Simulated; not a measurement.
**Formation energy and levels of the vacancy V_F in RaF2 (Fm-3m)**

Charge states of V_F in RaF2 (Fm-3m), set against the band edges. Model: a cell of 48 host atoms with 1 F taken out.

Method: place-levels on PBEsol runs: charge-transition levels and formation energies with image-charge correction and potential alignment at the atomic sites.

### 1. The structure

The cell holds 47 atoms: 16 Ra and 31 F. Its edges and angles: a = 10.965 Å, b = 10.965 Å, c = 10.965 Å, α = 109.5°, β = 109.5°, γ = 109.5°. It derives from RaF2 (space group Fm-3m). Nearest the centre at fractional (0.500, 0.750, 0.500): Ra7 at 2.74 Å, Ra16 at 2.74 Å, Ra12 at 2.74 Å, Ra9 at 2.74 Å, F42 at 3.17 Å, F38 at 3.17 Å, F40 at 3.17 Å, F39 at 3.17 Å.

Screening for the image-charge correction: ε∞ = 2.45, ε0 = 8.44, from a response run on this crystal (DFPT, PBEsol) at that run's own cell.

The cell's shortest repeat is 11.0 Å.

### 2. Charge states

Levels follow from differences of total energies between charge states, each relaxed by itself.

Each atom starts 0.05 Å or so off its site in a random direction: a symmetric start keeps its symmetry, and would miss off-centre moves and Jahn–Teller distortions. Forces are taken at the zone centre alone. The cell holds 1 electron more than the neutral one, with a uniform background that keeps it neutral on the whole.

The sampling was tested on the host first: at the k-points planned (1x1x1 Gamma-centred) its energy lies 0.003 eV an atom from the dense-mesh value, under the bound of 0.02 eV set for this test; that bounds the host's error, not the defect's.

One state's input; the others differ in charge, spin, start and seed, and in occupations where the table says so.

Input file qm1.relax/input.yaml:

```yaml
crystal:
  lattice:
    - [-6.33056001, 6.33056001, 6.33056001]
    - [6.33056001, -6.33056001, 6.33056001]
    - [6.33056001, 6.33056001, -6.33056001]
  atoms:
    - { symbol: Ra, position: [0.0, 0.0, 0.0] }
    - { symbol: Ra, position: [0.0, 0.25, 0.75] }
[... 4 atom lines left out ...]
    - { symbol: Ra, position: [0.25, 0.5, 0.25] }
[... 1 atom line left out ...]
    - { symbol: Ra, position: [0.5, 0.0, 0.5] }
[... 2 atom lines left out ...]
    - { symbol: Ra, position: [0.5, 0.75, 0.75] }
[... 3 atom lines left out ...]
    - { symbol: Ra, position: [0.75, 0.75, 0.5] }
[... 4 atom lines left out ...]
    - { symbol: F, position: [0.25, 0.0, 0.5] }
    - { symbol: F, position: [0.25, 0.25, 0.25] }
    - { symbol: F, position: [0.25, 0.5, 0.0] }
    - { symbol: F, position: [0.25, 0.75, 0.75] }
    - { symbol: F, position: [0.5, 0.0, 0.25] }
[... 1 atom line left out ...]
    - { symbol: F, position: [0.5, 0.5, 0.75] }
    - { symbol: F, position: [0.75, 0.0, 0.0] }
    - { symbol: F, position: [0.75, 0.25, 0.75] }
    - { symbol: F, position: [0.75, 0.5, 0.5] }
    - { symbol: F, position: [0.75, 0.75, 0.25] }
[... 6 atom lines left out ...]
    - { symbol: F, position: [0.25, 0.5, 0.5] }
    - { symbol: F, position: [0.25, 0.75, 0.25] }
    - { symbol: F, position: [0.5, 0.0, 0.75] }
[... 1 atom line left out ...]
    - { symbol: F, position: [0.5, 0.5, 0.25] }
[... 1 atom line left out ...]
    - { symbol: F, position: [0.75, 0.0, 0.5] }
[... 2 atom lines left out ...]
    - { symbol: F, position: [0.75, 0.75, 0.75] }
  host:
    repeats: [1, 1, 1]
    atoms:
      - { symbol: Ra, position: [0.0, 0.0, 0.0] }
      - { symbol: Ra, position: [0.0, 0.25, 0.75] }
      # ... 46 more atoms of the perfect host
total_charge: -1
basis:
  ecutwfc: 420
  xc_grid: 2
hamiltonian:
  xc: pbesol
kpoints:
  mp_grid: { grid: [1, 1, 1] }
scf:
  occupations: { method: fixed }
  max_iter: 60
output:
  forces: true
  charged_corrections:
    epsilon: 2.45
    static_epsilon: 8.44
    defect_position: [0.5, 0.75, 0.5]
relax:
  f_tol: 0.02
  max_steps: 80
  random_displacement: { amplitude: 0.05, seed: 9555 }
checkpoint:
  write: "../qm1.relax.run"
  compress: false
  write_wavefunctions: true
  write_every: 100000
```

Run with:

```
$ dft run input.yaml --threads 4 --pin off --max-ram 7536MiB --backend cpu --events-out ev --progress --plain --runs-dir out
```

The relaxed structure is kept and the sampling changed to a 2×2×2 shifted mesh.

The run of this state that the levels use, under PBEsol:

Input file qm1.point/input.yaml:

```yaml
crystal:
  checkpoint: "../qm1.relax.run"
  host: checkpoint
total_charge: -1
basis:
  ecutwfc: 420
  xc_grid: 2
hamiltonian:
  xc: pbesol
kpoints:
  mp_grid: { grid: [2, 2, 2], shift: [0.5, 0.5, 0.5] }
scf:
  occupations: { method: fermi_dirac, width: 0.01 }
  max_iter: 60
output:
  forces: true
  eigenvalues: true
  charged_corrections:
    epsilon: 2.45
    static_epsilon: 8.44
    defect_position: [0.5, 0.75, 0.5]
  eigenstates: { localisation: true }
  populations: true
  band_densities: [{ bands: [v1, v1] }, { bands: [c1, c1] }]
  write_density: true
  write_potential: true
  volumetric_format: npy
checkpoint:
  read: "../qm1.relax.run"
  write: "../qm1.point.run"
  compress: false
  write_wavefunctions: false
  write_every: 100000
```

Relaxations under PBEsol at the zone centre alone; times on 4 threads of Arm Neoverse V1, shared host:

```tsv
charge	moment (μB)	occupations	outcome	steps	largest displacement against the far atoms (Å)	time
−1	0	fixed	converged	4	0.05	48 s
0	1	fixed	converged	4	0.08	1.8 min
+1	0	fixed	converged	4	0.18	47 s
```

Single points under PBEsol at a 2×2×2 shifted mesh; times on 4 threads of Arm Neoverse V1, shared host:

```tsv
charge	moment (μB)	occupations	outcome	time
−1	0	fermi-dirac	converged	2.3 min
0	1	fermi-dirac	converged	4.5 min
+1	0	fermi-dirac	converged	2.1 min
```

Distances (Å) from the ideal centre to the nearest atoms after relaxation with PBEsol:

```tsv
charge	moment (μB)	1.	2.	3.	4.	5.	6.
−1	0	Ra 2.78	Ra 2.79	Ra 2.79	Ra 2.80	F 3.16	F 3.16
0	1	Ra 2.82	Ra 2.82	Ra 2.82	Ra 2.82	F 3.12	F 3.12
+1	0	Ra 2.92	Ra 2.92	Ra 2.92	Ra 2.93	F 2.98	F 2.99
```

### 3. Levels against the band edges, PBEsol

A charged cell interacts with its images and the background, and its potential has another zero than the host's. place-levels removes the first by a point-charge model, screened by the static dielectric constant since the ions have relaxed around the charge, and the second by comparing potentials at atoms far from the defect.

The host is a run of the defect-free crystal in the same cutoffs, grids and k-points, so that basis and sampling errors cancel in part in the differences. Its band edges come from a run of the primitive cell that searches the zone for them. Chemical potentials are energies per atom of F (F2 molecule), run with the same functional and cutoff.

Input file levels.point.yaml:

```yaml
host:
  run: host.point.run
  levels_from: { run: edges.point.run }
states: [qm1.point.run, q0_M1.point.run, qp1.point.run]
geometry_from:
  qm1.point.run: qm1.relax.run
  q0_M1.point.run: q0_M1.relax.run
  qp1.point.run: qp1.relax.run
chemical_potentials:
  F:
    energy: -797.642924
    dataset: <sha256 of the dataset>
epsilon: 2.45
static_epsilon: 8.44
vertical:
  - { from: qm1.point.run, to: qm1.point_neutral.run }
  - { from: qp1.point.run, to: qp1.point_neutral.run }
```

Run with:

```
$ dft place-levels levels.point.yaml -- --threads 4 --pin off --max-ram 7536MiB
```

Numbers of over 12 decimals in the logs are rounded to 6 here.

The log of the run:

```text
[... repeated set-up lines and file paths are left out, and long positions are rounded to six places ...]
(+1/0) 5.425 eV above the valence edge, 0.574 eV under the conduction edge
(0/-1) 6.135 eV above the valence edge (+6.366 eV without the band-filling correction), in the conduction band
formation energy of charge +1: +0.838 eV with the Fermi level at the valence edge
formation energy of charge 0: +6.262 eV with the Fermi level at the valence edge
formation energy of charge -1: +12.397 eV with the Fermi level at the valence edge
vertical -1 to 0: no energy, since no alignment is typed
  the change from vertical[0].from (qm1.point.run) to vertical[0].to (qm1.point_neutral.run): by its potential at epsilon 2.45 it stands at 0.500 0.749 0.500, with an rms radius of about 3.9 Å (2.2 2.2 2.2 Å across the planes of the cell's vectors); [...]
vertical +1 to 0: no energy, since no alignment is typed
  the change from vertical[1].from (qp1.point.run) to vertical[1].to (qp1.point_neutral.run): by its potential at epsilon 2.45 it stands at 0.500 0.750 0.500, with an rms radius of about 2.7 Å (1.5 1.5 1.5 Å across the planes of the cell's vectors); [...]
  edges by pbesol of host.levels_from (edges.point.run), its mesh sampled to repeats of 35.81 Å (the valence edge +0.039 eV and the conduction edge -0.538 eV from those of the host's own run), gap 5.999 eV; the host is sampled to repeats of 25.32 Å
  the defect's cells are sampled to repeats of 25.32 Å, like sampling
  charge +1: -267878.9335 eV with its correction of +0.127 eV, at epsilon 8.44, aligned at sites: -0.1185 eV, mean over 13 atomic sites at or beyond 5.48 Å from the defect at [0.5000, 0.7500, 0.5000], with +0.000000 for the charge's moments and without [...]
  charge 0: +0.000 eV for its dipole among its images, +0.000 omitted
  charge -1: -267857.4156 eV with its correction of +0.332 eV, at epsilon 8.44, aligned at sites: -0.0869 eV, mean over 13 atomic sites at or beyond 5.48 Å from the defect at [0.5000, 0.7500, 0.5000], with +0.000000 for the charge's moments and without [...]
  of states[2] (qp1.point.run): its alignment with the host at atomic sites is doubtful: the mean over the far sites moves by -0.2606 eV from their farther parts to their nearer, more than 0.05 eV. [...]
  of states[1] (q0_M1.point.run): its alignment with the host at atomic sites is doubtful: the mean over the far sites moves by -0.0874 eV from their farther parts to their nearer, more than 0.05 eV. [...]
  of states[0] (qm1.point.run): how wide its charge is, is not read beside other atoms or cores, and a band state would take no correction. [...]
  of vertical[0].from (qm1.point.run): it parts from the run at its places by a charge that spreads by about 2.2 Å along one vector (1.6 Å or more is wide), by its potential at epsilon 2.45, taken for that of held ions (one typed too small widens it), where [...]
```

It took 0.41 s on 4 threads of Arm Neoverse V1, shared host.

Levels between the charges placed, in eV above the valence top:

```tsv
	gap (eV)	(+1/0)	(0/−1)
PBEsol	6.00	5.42	6.13
```

Corrections by state:

```tsv
charge	moment (μB)	image terms and alignment (eV)	band filling (eV)	ε used	over the lowest of its charge, as the program ranks them, band filling apart (eV)
+1	0.0	0.127	-	8.44	0.000
0	1.0	0.000	-	-	0.000
−1	0.0	0.332	-0.231	8.44	0.000
```

The charged structures listed were also run neutral, and place-levels reads from each pair, by the potential or the spins, how wide the charge is by which they differ; that can be the carrier of either run.

```tsv
charge	rms radius (Å)	spread where it is widest against the cell (Å)	wide from (Å)	reading
+1	2.7	1.53	1.55	narrow
−1	3.9	2.23	1.55	wide
```

The neutral runs of these pairs need not share the spin of the lowest neutral state, and very wide values only mean spread over the cell.

From the program's caveats on the states, each cut to its opening words:

- charge +1: its alignment with the host at atomic sites is doubtful: the mean over the far sites moves by -0.2606 eV from their farther parts to their nearer, more than [...]
- charge 0 (1 μB): its alignment with the host at atomic sites is doubtful: the mean over the far sites moves by -0.0874 eV from their farther parts to their nearer, more than [...]
- charge −1: how wide its charge is, is not read beside other atoms or cores, and a band state would take no correction
- charge −1: a band-filling correction moves a carrier to the host's band edge, which changes its energy by -0.231 eV
- charge −1: the host's ions (past the first shell or, of a walk that freed a part, those that it held) aren't shown at rest: they stand up to 0.031 Å off their sites, 0.35 [...]

Chemical potentials of the elements' reference phases, run alike. Formation energy by charge state (elemental references; gap 6.00 eV):

```tsv
charge	at valence top (eV)	at conduction bottom (eV)	correction included (eV)
+1	0.84	6.84	0.13
0	6.26	6.26	0.00
−1	12.40	6.40	0.10
```

```
Fermi level (eV)  lowest formation energy (eV)
            0.00                          0.84
            0.54                          1.38
            1.09                          1.93
            1.63                          2.47
            2.18                          3.02
            2.72                          3.56
            3.27                          4.11
            3.82                          4.66
            4.36                          5.20
            4.91                          5.75
            5.45                          6.26
            6.00                          6.26
```

### 4. The same at the relaxations' own k-points

The relaxations' own energies give the levels at their sampling, for comparison.

Input file levels.relax_mesh.yaml:

```yaml
host:
  run: host.relax.run
  levels_from: { run: edges.relax.run }
states: [qm1.relax.run, q0_M1.relax.run, qp1.relax.run]
chemical_potentials:
  F:
    energy: -797.642924
    dataset: <sha256 of the dataset>
```

Run with:

```
$ dft place-levels levels.relax_mesh.yaml -- --threads 4 --pin off --max-ram 7536MiB
```

The log of the run:

```text
(+1/0) 5.178 eV above the valence edge, 0.822 eV under the conduction edge
(0/-1) 5.755 eV above the valence edge, 0.244 eV under the conduction edge
formation energy of charge +1: +0.829 eV with the Fermi level at the valence edge
formation energy of charge 0: +6.007 eV with the Fermi level at the valence edge
formation energy of charge -1: +11.762 eV with the Fermi level at the valence edge
  edges by pbesol of host.levels_from (edges.relax.run), its mesh sampled to repeats of 35.81 Å (the valence edge -0.007 eV and the conduction edge -0.010 eV from those of the host's own run), gap 5.999 eV; the host is sampled to repeats of 10.96 Å
[... the lines on each state left out ...]
```

Run time: 0.15 s. Hardware: 4 threads.

Levels between neighbouring charges, in eV above the valence top:

```tsv
	gap (eV)	(+1/0)	(0/−1)
the zone centre alone	6.00	5.18	5.75
a 2×2×2 shifted mesh	6.00	5.42	6.13
```

Going from the zone centre alone to a 2×2×2 shifted mesh moves the levels that carry no band-filling term by up to 0.25 eV and formation energies against the elements by up to 0.64 eV; band-filling terms, which differ between samplings, are in these energies.

### 5. Results

```yaml
gap_of_the_host: 6.00 eV (PBEsol)
level_plus_1_over_0: 5.42 eV above the valence top
level_0_minus_1: 6.13 eV above the valence top, past the conduction bottom (6.37 eV above the valence top without the band-filling term)
lowest_of_the_charges_placed_just_above_the_valence_top_0p02_ev: +1
lowest_of_the_charges_placed_just_below_the_conduction_bottom_0p02_ev: 0
lowest_formation_energy_at_mid_gap_of_the_charges_run_elemental_references: 3.84 eV
```

Of the charges placed (−1, 0 and +1), the lowest changes at 5.42 eV (+1/0) above the valence top, in a gap of 6.00 eV. Charges above +1 were not placed, so these runs say nothing of levels that involve them. States placed: +1 at 0 μB; 0 at 1 μB; −1 at 0 μB. Other spin states or structures, where not listed, weren't placed. The program finds carriers beyond a band edge of the host and adds a band-filling term at charge −1 (-0.23 eV); steps to such a charge show no bound level, and a defect level inside a band would be read the same way. Going from the zone centre alone to a 2×2×2 shifted mesh moves the levels that carry no band-filling term by up to 0.25 eV and formation energies against the elements by up to 0.64 eV; band-filling terms, which differ between samplings, are in these energies. Charge −1 ran without spin polarisation alone, with filled and empty levels under 1 eV apart; a triplet, if lower, would move its levels. The program doubts the alignment of potentials for at least one state, a sign that the cell is small. Keep in mind: PBEsol makes the gap too small and tends to spread out bound carriers; where a gas molecule sets a chemical potential or the host's formation energy, its binding is uncorrected; spin–orbit coupling, which can matter with heavy atoms, is left out; force components of up to 0.17 eV/Å remain in a run at the final settings.

[Logs are printed without paths, hosts, clocks, repeated set-up lines and the standing remarks that a program may print on its own settings, such as how far it seeks lower states.]

[Hosts, paths, dates, database ids (printed as entryN), source tags and the programs' standing remarks are cut or masked in the printed files.]

[Where a table of states has a column of steps, it counts the stored structures, which are thinned; the runs took as many ionic steps or more.]

[A defect's name tells the site on which it was built; relaxed atoms can leave that site.]

[For some hosts the program warned that the k-mesh of the response run may be too coarse for force constants and the static dielectric constant; such warnings are not shown here.]
